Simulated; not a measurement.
# Charge state −1 of Se_N in AlN (P6_3mc), part 2 of 2

How does the lattice of AlN (P6_3mc) respond to Se_N at charge −1, and which states lie at the filling edge? The model is a cell of 72 host atoms with 1 N taken out and 1 Se put in.

Plane-wave PAW DFT, r2SCAN; relaxation and single points of a defect supercell at fixed charge in a uniform background.

So far: Set-up; Relaxation, r2SCAN.

## Step 2: Relaxation, r2SCAN (continued)

Level of this step: plane-wave PAW DFT, r2SCAN; relaxation of all atoms of a defect supercell at fixed charge in a uniform background; PAW set soft_1.

Step by step:

| step | energy less that of the first step (eV) | largest force component (eV/Å) |
| --- | --- | --- |
| 1 | 0.0000 | 11.1641 |
| 2 | -6.1030 | 3.2398 |
| 3 | -8.1388 | 1.5507 |
| 4 | -8.5515 | 1.6187 |
| 5 | -8.8954 | 0.5434 |
| 6 | -9.0476 | 0.4762 |
| 7 | -9.2983 | 1.3567 |
| 8 | -9.6214 | 0.9999 |
| 9 | -9.6127 | 1.9030 |
| 10 | -9.8753 | 0.5021 |
| 11 | -9.7014 | 1.2447 |
| 12 | -9.9244 | 0.1095 |
| 13 | -9.9273 | 0.0427 |
| 14 | -9.9277 | 0.0167 |

Relaxation steps 9, 11 were tried and not accepted.

The atoms that moved most (Å, from the sites as typed, ahead of the random displacement, the mean shift of all atoms taken out):

| atom | dx | dy | dz | length |
| --- | --- | --- | --- | --- |
| Al58 | 0.486 | 0.281 | 0.197 | 0.595 |
| Al33 | 0.001 | 0.000 | -0.409 | 0.409 |
| Al34 | -0.293 | 0.133 | 0.119 | 0.343 |
| Al26 | -0.036 | -0.319 | 0.118 | 0.342 |
| Al18 | 0.022 | -0.230 | 0.068 | 0.241 |
| Al10 | -0.188 | 0.132 | 0.064 | 0.238 |
| N19 | 0.131 | 0.073 | -0.105 | 0.183 |
| N64 | -0.015 | -0.010 | 0.158 | 0.159 |

The largest force component ends at 0.0167 eV/Å, within the tolerance of 0.02 eV/Å. The energy fell by 9.93 eV, counted from the randomly displaced start.

Neighbours of Se35 at the end:

| atom | distance (Å) |
| --- | --- |
| Al34 | 2.273 |
| Al26 | 2.279 |
| Al33 | 2.315 |
| Al58 | 2.389 |
| N59 | 3.055 |
| N67 | 3.056 |
| Al37 | 3.091 |
| N64 | 3.130 |
| N60 | 3.137 |
| N43 | 3.139 |
| N27 | 3.139 |
| N40 | 3.167 |
| N36 | 3.174 |
| N32 | 3.174 |
| N28 | 3.181 |

## Step 3: Levels and charges at this geometry

Defect states can disperse in a cell of this size, so the energy is taken again at a 2×2×2 shifted mesh, on the relaxed structure. This run also reports how far each state near the gap is spread.

The sampling is now a 2×2×2 shifted mesh.

qm1.point/input.yaml

```yaml
crystal:
  checkpoint: "../qm1.relax.run"
  host: checkpoint
total_charge: -1
basis:
  ecutwfc: 500
  xc_grid: 2
hamiltonian:
  xc: r2scan
  pseudopotentials: { kind: paw, paw: { folder: soft_1 } }
kpoints:
  mp_grid: { grid: [2, 2, 2], shift: [0.5, 0.5, 0.5] }
scf:
  occupations: { method: fermi_dirac, width: 0.01 }
  max_iter: 60
output:
  forces: true
  eigenvalues: true
  charged_corrections:
    epsilon: [4.49, 4.49, 4.72]
    static_epsilon: [8.15, 8.15, 9.65]
    defect_position: [0.555556, 0.444444, 0.440398]
  eigenstates: { localisation: true }
  populations: true
  band_densities: [{ bands: [v1, v1] }, { bands: [c1, c1] }]
  write_density: true
  write_potential: true
  volumetric_format: npy
  elf: true
checkpoint:
  read: "../qm1.relax.run"
  write: "../qm1.point.run"
  compress: false
  write_wavefunctions: false
  write_every: 100000
```

Run with:

```sh
dft run input.yaml --threads 4 --pin off --max-ram 7536MiB --backend cpu --events-out ev --progress --plain --runs-dir out
```

Numbers of over 12 decimals in the logs are rounded to 6 here.

The log of the run:

```text
[...]
crystal.checkpoint: the structure is that of <dir>, a `relax` run, at its step 14: its result, under r2scan at a charge of -1 e; 72 atoms read, 0 with a starting moment; crystal.structure_sha256 for this input is
[...]
Crystal: 72 atoms, lattice volume = 748.907 Å³
Basis set: ecut = 500 eV, 18913 PW (Γ), exchange–correlation on 144×144×150 points (8 copies of the dense FFT grid, shifted against one another)
Bands: 222, of which v1, the nominal top of the filled ones, is band 150 counted from 1 (149 counted from 0)
Symmetry: 1 space group operations
[...]
k-points: 4 of 8 (time reversal used)
[...]
SCF iter   6: F=-38500.344528 eV  HF=-38500.344528 eV  |F-HF|=5.09e-9  |Δ(HF+E_count)|=   2.36e-7  Δρ=3.36e-6  dr2=5.99e-8  dr2_τ=6.05e-9  ethr=3.33e-11  ⟨swp⟩=11.0  Hψ=6086  notcnv=0
SCF 1 converged in 6 iterations: F = -38500.344528 eV  dr2 = 5.99e-8
[...]
SCF converged after 6 iterations
Free energy (F): -38500.344528 eV
[...]
Internal energy: -38500.344528 eV  (E = F + TS)
E sigma→0 (E₀):  -38500.344528 eV
Fermi energy:    12.011419 eV
[...]
--- Forces (eV/Å), atoms counted from 1 ---
  atom   1  Al     0.02660504    -0.01610431    -0.03479024
  atom   2  Al    -0.04475093     0.00405454    -0.01745122
  [... 23 atoms left out ...]
  atom  26  Al    -0.03036423     0.04324535    -0.03018505
  atom  27  N      0.04953442    -0.03479429    -0.02823902
  [... 4 atoms left out ...]
  atom  32  N     -0.04594287     0.02942266     0.02070555
  atom  33  Al     0.02919809    -0.02032967    -0.03453625
  atom  34  Al    -0.02141716     0.03063708    -0.02426355
  atom  35  Se     0.01609815    -0.06523958     0.03749460
  [... 1 atom left out ...]
  atom  37  Al     0.01840321    -0.02328248    -0.02294517
  [... 2 atoms left out ...]
  atom  40  N     -0.03523671     0.02579325     0.02755067
  [... 17 atoms left out ...]
  atom  58  Al    -0.05360761    -0.02484319    -0.02831388
  atom  59  N      0.01634690     0.03489355     0.07952705
  [... 13 atoms left out ...]
  max |Σ_I F_I| component: 1.81e-2 eV/Å
[...]
F Makov-Payne    = n/a  (the rows are of the electrons' constant alone; dft place-levels tells what screens the charge)
[...]
--- Band table (eV) ---
[...]
[... further k-points left out ...]
--- Löwdin populations: 72 sites ---
  site symbol       q [e]
     0     Al      1.8690
     1     Al      1.8640
  [... 23 atoms left out ...]
    25     Al      1.9774
    26      N      6.0840
  [... 4 atoms left out ...]
    31      N      6.0788
    32     Al      1.9745
    33     Al      1.9784
    34     Se     16.2064
  [... 1 atom left out ...]
    36     Al      1.8794
  [... 2 atoms left out ...]
    39      N      6.0787
  [... 17 atoms left out ...]
    57     Al      2.3060
    58      N      6.0962
  [... 13 atoms left out ...]
  spilling = 0.008572 (of n_electrons = 300.000000)
--- Band densities, each state counted as filled ---
  window                                       electrons  max residual (eV)  cut levels
  bands: [v1, v1]                               2.000000             3.3e-9           0
  bands: [c1, c1]                               2.000000             8.5e-5           0
```

Run time: 84 s. Hardware: 4 threads of Arm Neoverse V1, shared host; peak memory 4 GiB.

Reading the cycles: dr2 is the Hartree energy of the density residual (eV), the measure of convergence; HF is the Harris–Foulkes estimate of the energy, which meets the free energy F at convergence.

Under r2SCAN at a 2×2×2 shifted mesh the largest force component on this structure is 0.12 eV/Å, so it isn't at rest in these settings.

States next to the filling edge at the first k-point, on the run's own zero (eigenstates.tsv). The participation number counts the atoms that a state is spread over, of 72; bands count from 0.

| spin | band | energy (eV) | occupation | participation | largest share on | share |
| --- | --- | --- | --- | --- | --- | --- |
| both | 144 | 6.752 | 2.00 | 38.2 | N19 | 0.06 |
| both | 145 | 6.952 | 2.00 | 25.1 | N67 | 0.13 |
| both | 146 | 7.010 | 2.00 | 18.6 | Se35 | 0.15 |
| both | 147 | 7.099 | 2.00 | 17.8 | Se35 | 0.16 |
| both | 148 | 7.412 | 2.00 | 7.5 | N59 | 0.27 |
| both | 149 | 11.334 | 2.00 | 9.6 | Al58 | 0.22 |
| both | 150 | 12.918 | 0.00 | 56.3 | Al34 | 0.05 |
| both | 151 | 12.998 | 0.00 | 54.8 | Al26 | 0.05 |
| both | 152 | 13.132 | 0.00 | 56.5 | Al29 | 0.04 |
| both | 153 | 13.228 | 0.00 | 60.1 | Al34 | 0.04 |
| both | 154 | 13.335 | 0.00 | 63.2 | Al1 | 0.03 |

Under r2SCAN at the first k-point of a 2×2×2 shifted mesh, the highest filled state is spread over 10 of 72 atoms, and the lowest empty one, 1.58 eV above it, is spread over 56 of 72 atoms.

Valence electrons by atom (Löwdin), nearest atoms first, with the excess over far atoms of the same element, which can also hold differences between inequivalent host sites (the log counts sites from 0):

| atom | distance from the centre (Å) | electrons | excess |
| --- | --- | --- | --- |
| Se35 | 0.10 | 16.206 | - |
| Al26 | 2.22 | 1.977 | 0.085 |
| Al34 | 2.23 | 1.978 | 0.086 |
| Al33 | 2.32 | 1.975 | 0.082 |
| Al58 | 2.48 | 2.306 | 0.414 |
| Al37 | 3.08 | 1.879 | -0.013 |
| N27 | 3.13 | 6.084 | 0.005 |
| N59 | 3.13 | 6.096 | 0.017 |

Smooth density of the highest filled band in the ac plane at fractional y = 0.444, through the centre, with atoms of Al and N and Se within 0.45 Å of it.

Values in units of 1e-2 Å⁻³, 13 rows by 16 columns, each cell a mean:
```
0.0 0.0 0.2 0.6 0.2 0.0 0.0 0.0 0.3 0.7 0.1 0.0 0.0 0.0 0.0 0.0
0.1 0.1 0.1 0.4 0.1 0.0 0.0 0.0 0.2 0.3 0.1 0.2 0.1 0.0 0.1 0.0
0.1 0.6 0.7 0.1 0.0 0.0 0.0 0.0 0.0 0.2 0.9 0.6 0.1 0.0 0.0 0.0
0.1 0.5 0.8 0.1 0.0 0.0 0.0 0.0 0.0 0.2 0.7 0.3 0.1 0.0 0.0 0.0
0.2 0.1 0.1 0.1 0.0 0.0 0.0 0.0 0.0 0.1 0.1 0.1 0.1 0.1 0.2 0.1
0.1 0.1 0.0 0.0 0.0 0.0 0.0 0.0 0.0 0.0 0.0 0.1 0.0 0.1 0.2 0.1
0.3 0.1 0.1 0.2 0.0 0.0 0.0 0.0 0.0 0.1 0.0 0.0 0.3 2.8 8.3 2.1
0.2 0.0 0.0 0.1 0.0 0.0 0.0 0.1 0.0 0.0 0.0 0.0 0.2 2.4 8.5 2.0
0.0 0.0 0.0 0.0 0.0 0.0 0.0 0.0 0.0 0.0 0.0 0.0 0.0 0.2 0.3 0.1
0.0 0.0 0.0 0.0 0.0 0.0 0.0 0.0 0.0 0.0 0.0 0.0 0.0 0.1 0.1 0.1
0.0 0.0 0.0 0.0 0.0 0.0 0.0 0.0 0.0 0.0 0.0 0.0 0.0 0.0 0.0 0.0
0.0 0.0 0.0 0.0 0.0 0.0 0.0 0.1 0.1 0.0 0.0 0.0 0.0 0.0 0.0 0.0
0.0 0.0 0.0 0.0 0.1 0.1 0.1 0.1 0.1 0.0 0.0 0.0 0.0 0.0 0.0 0.0
```
Columns run along a (9.3 Å), rows up along c (10.0 Å). Atoms in or near the plane, at fractional coordinates: Al at (0.22, 0.25), N at (0.21, 0.44), Al at (0.22, 0.75), N at (0.22, 0.94), Al at (0.56, 0.21), Se at (0.57, 0.44), Al at (0.55, 0.75), N at (0.55, 0.94), Al at (0.89, 0.24), N at (0.89, 0.43), Al at (0.89, 0.75), N at (0.89, 0.94).

Smooth density of the lowest empty band in the ac plane at fractional y = 0.444, through the centre, with atoms of Al and N and Se within 0.45 Å of it.

Values in units of 1e-2 Å⁻³, 13 rows by 16 columns, each cell a mean:
```
0.1 0.2 0.2 0.9 0.6 0.1 0.1 0.3 2.6 1.5 0.2 0.2 0.1 0.4 1.6 0.7
0.2 0.2 0.1 0.4 0.3 0.4 0.7 0.4 0.5 0.5 0.1 0.2 0.1 0.2 0.5 0.2
0.5 0.3 0.1 0.0 0.2 0.7 1.2 1.5 0.5 0.1 0.2 0.2 0.2 0.1 0.1 0.4
0.3 0.2 0.1 0.0 0.1 0.1 0.3 0.6 0.2 0.1 0.1 0.1 0.1 0.1 0.2 0.2
0.2 0.1 0.0 0.1 0.1 0.1 0.1 0.1 0.1 0.1 0.1 0.1 0.2 0.6 0.8 0.5
0.3 0.2 0.1 0.1 0.1 0.1 0.1 0.1 0.1 0.0 0.1 0.2 0.3 0.4 0.4 0.3
0.1 0.1 0.4 1.5 0.9 0.1 0.1 0.1 0.1 0.1 0.1 0.2 0.1 0.2 0.5 0.1
0.0 0.0 0.3 1.3 0.9 0.1 0.1 0.1 0.1 0.1 0.1 0.0 0.0 0.3 0.8 0.2
0.1 0.1 0.1 0.1 0.2 0.3 0.3 0.2 0.1 0.1 0.1 0.1 0.1 0.1 0.2 0.2
0.1 0.1 0.1 0.1 0.2 0.3 0.2 0.2 0.1 0.1 0.1 0.1 0.1 0.1 0.1 0.1
0.0 0.1 0.1 0.1 0.1 0.1 0.0 0.1 0.2 0.2 0.1 0.1 0.0 0.1 0.2 0.1
0.3 0.3 0.2 0.1 0.1 0.1 0.1 0.3 0.6 0.7 0.5 0.2 0.1 0.2 0.3 0.3
0.4 0.5 0.2 0.1 0.1 0.1 0.2 0.2 0.3 0.3 0.4 0.5 0.3 0.1 0.2 0.1
```
Columns run along a (9.3 Å), rows up along c (10.0 Å). Atoms in or near the plane, at fractional coordinates: Al at (0.22, 0.25), N at (0.21, 0.44), Al at (0.22, 0.75), N at (0.22, 0.94), Al at (0.56, 0.21), Se at (0.57, 0.44), Al at (0.55, 0.75), N at (0.55, 0.94), Al at (0.89, 0.24), N at (0.89, 0.43), Al at (0.89, 0.75), N at (0.89, 0.94).

Electrostatic potential energy in the ac plane at fractional y = 0.444, through the centre, with atoms of Al and N and Se within 0.45 Å of it. With pseudopotentials it is smooth inside the atoms' cores, unlike the true potential.

Values in eV, 13 rows by 16 columns, each cell a mean:
```
  4   3  -4 -30 -18   5   3   3 -26 -27   3   2   4 -13 -30  -8
 10  10   6 -10  -1   9  10   8  -5  -5   8   9   9   1 -12   4
  8   9  -2   2  -2   4   9   1  -1   0   1  10   7  -3   2  -3
  7   8  -2   5  -1   4   9   0   2   3   0   9   6  -2   6  -3
 10  11   8   3   5   9  10   9   3   2   9  11  10   5   1   6
  7   9  11  11   9   7   7   9   7   7  10  10   8   9  10   9
  5   7   0 -17  -3   5   5   2  -3  -1  -2   8   8   2  -9   4
 10  11  -4 -25  -7  10   9   1   0   5  -4   9  11 -10 -29  -6
 11  10   3  -2   1   8  11   8   0  -2   6  11  10   2  -4   4
  7   8  -4  10   0   3  10   3  -2  -1   1  10   5  -1   9  -3
  9   9   1  -2  -1   7   9   0   2   4  -1   9   7  -2  -1  -1
  9   9  10   9  10  10   9   7   1   1   7   9  10   9   8   9
  2   1   7   4   7   5   1   6   4   4   7   2   4   8   5   8
```
Columns run along a (9.3 Å; values clipped at the 3rd and 97th percentile), rows up along c (10.0 Å). Atoms in or near the plane, at fractional coordinates: Al at (0.22, 0.25), N at (0.21, 0.44), Al at (0.22, 0.75), N at (0.22, 0.94), Al at (0.56, 0.21), Se at (0.57, 0.44), Al at (0.55, 0.75), N at (0.55, 0.94), Al at (0.89, 0.24), N at (0.89, 0.43), Al at (0.89, 0.75), N at (0.89, 0.94).

From the caveats of place-levels on the r2SCAN run of this state at a 2×2×2 shifted mesh, each cut to its opening words:

- charge −1: its alignment with the host at atomic sites is doubtful: the mean over the far sites moves by +0.1296 eV from their farther parts to their nearer, more than [...]

## Step 4: What came out

| Property | Result |
| --- | --- |
| charge | −1 |
| total moment | none, the run has no spin polarisation |
| energy gained in the first finished relaxation of this state as set up | 9.93 eV, from the randomly displaced start |
| largest displacement from the ideal sites | 0.59 Å |
| neighbours of Se35 | Al 2.27, Al 2.28, Al 2.32, Al 2.39, N 3.06, N 3.06, Al 3.09 Å |
| move of Se35 off its site | 0.10 Å |
| highest filled state at the first k-point | spread over 10 of 72 atoms |
| lowest empty state at the first k-point | 1.58 eV above it, spread over 56 of 72 atoms |

What this shows: At charge −1 the cell relaxes by 9.93 eV from its start (a figure that depends in part on that start) in its first finished relaxation; after the last one (r2SCAN) atoms stand up to 0.59 Å from the ideal sites; at the first k-point the highest filled state is spread over 10 of 72 atoms and the lowest empty one lies 1.58 eV above it. place-levels (r2SCAN) holds charge −1 at 0 μB, and puts (0/−1) at 5.00 eV above the valence top, with a gap of 4.88 eV. The energy fell by 9.928 eV from the randomly displaced start; against the sites as typed, Al58 ends farthest off, by 0.59 Å, once the mean shift is taken out. Against a neutral run at the same places, place-levels reads the difference in charge as narrow (0.98 Å where it is widest against the cell, wide from 1.40 Å); the carrier so read can be that of either run. What this leaves open: r2SCAN makes the gap too small and tends to spread out bound carriers; force components of up to 0.12 eV/Å remain in a run at the final settings.

[Logs are printed without paths, hosts, clocks, repeated set-up lines and the standing remarks that a program may print on its own settings, such as how far it seeks lower states.]

[Hosts, paths, dates, database ids (printed as entryN), source tags and the programs' standing remarks are cut or masked in the printed files.]

[A defect's name tells the site on which it was built; relaxed atoms can leave that site.]

[For some hosts the program warned that the k-mesh of the response run may be too coarse for force constants and the static dielectric constant; such warnings are not shown here.]
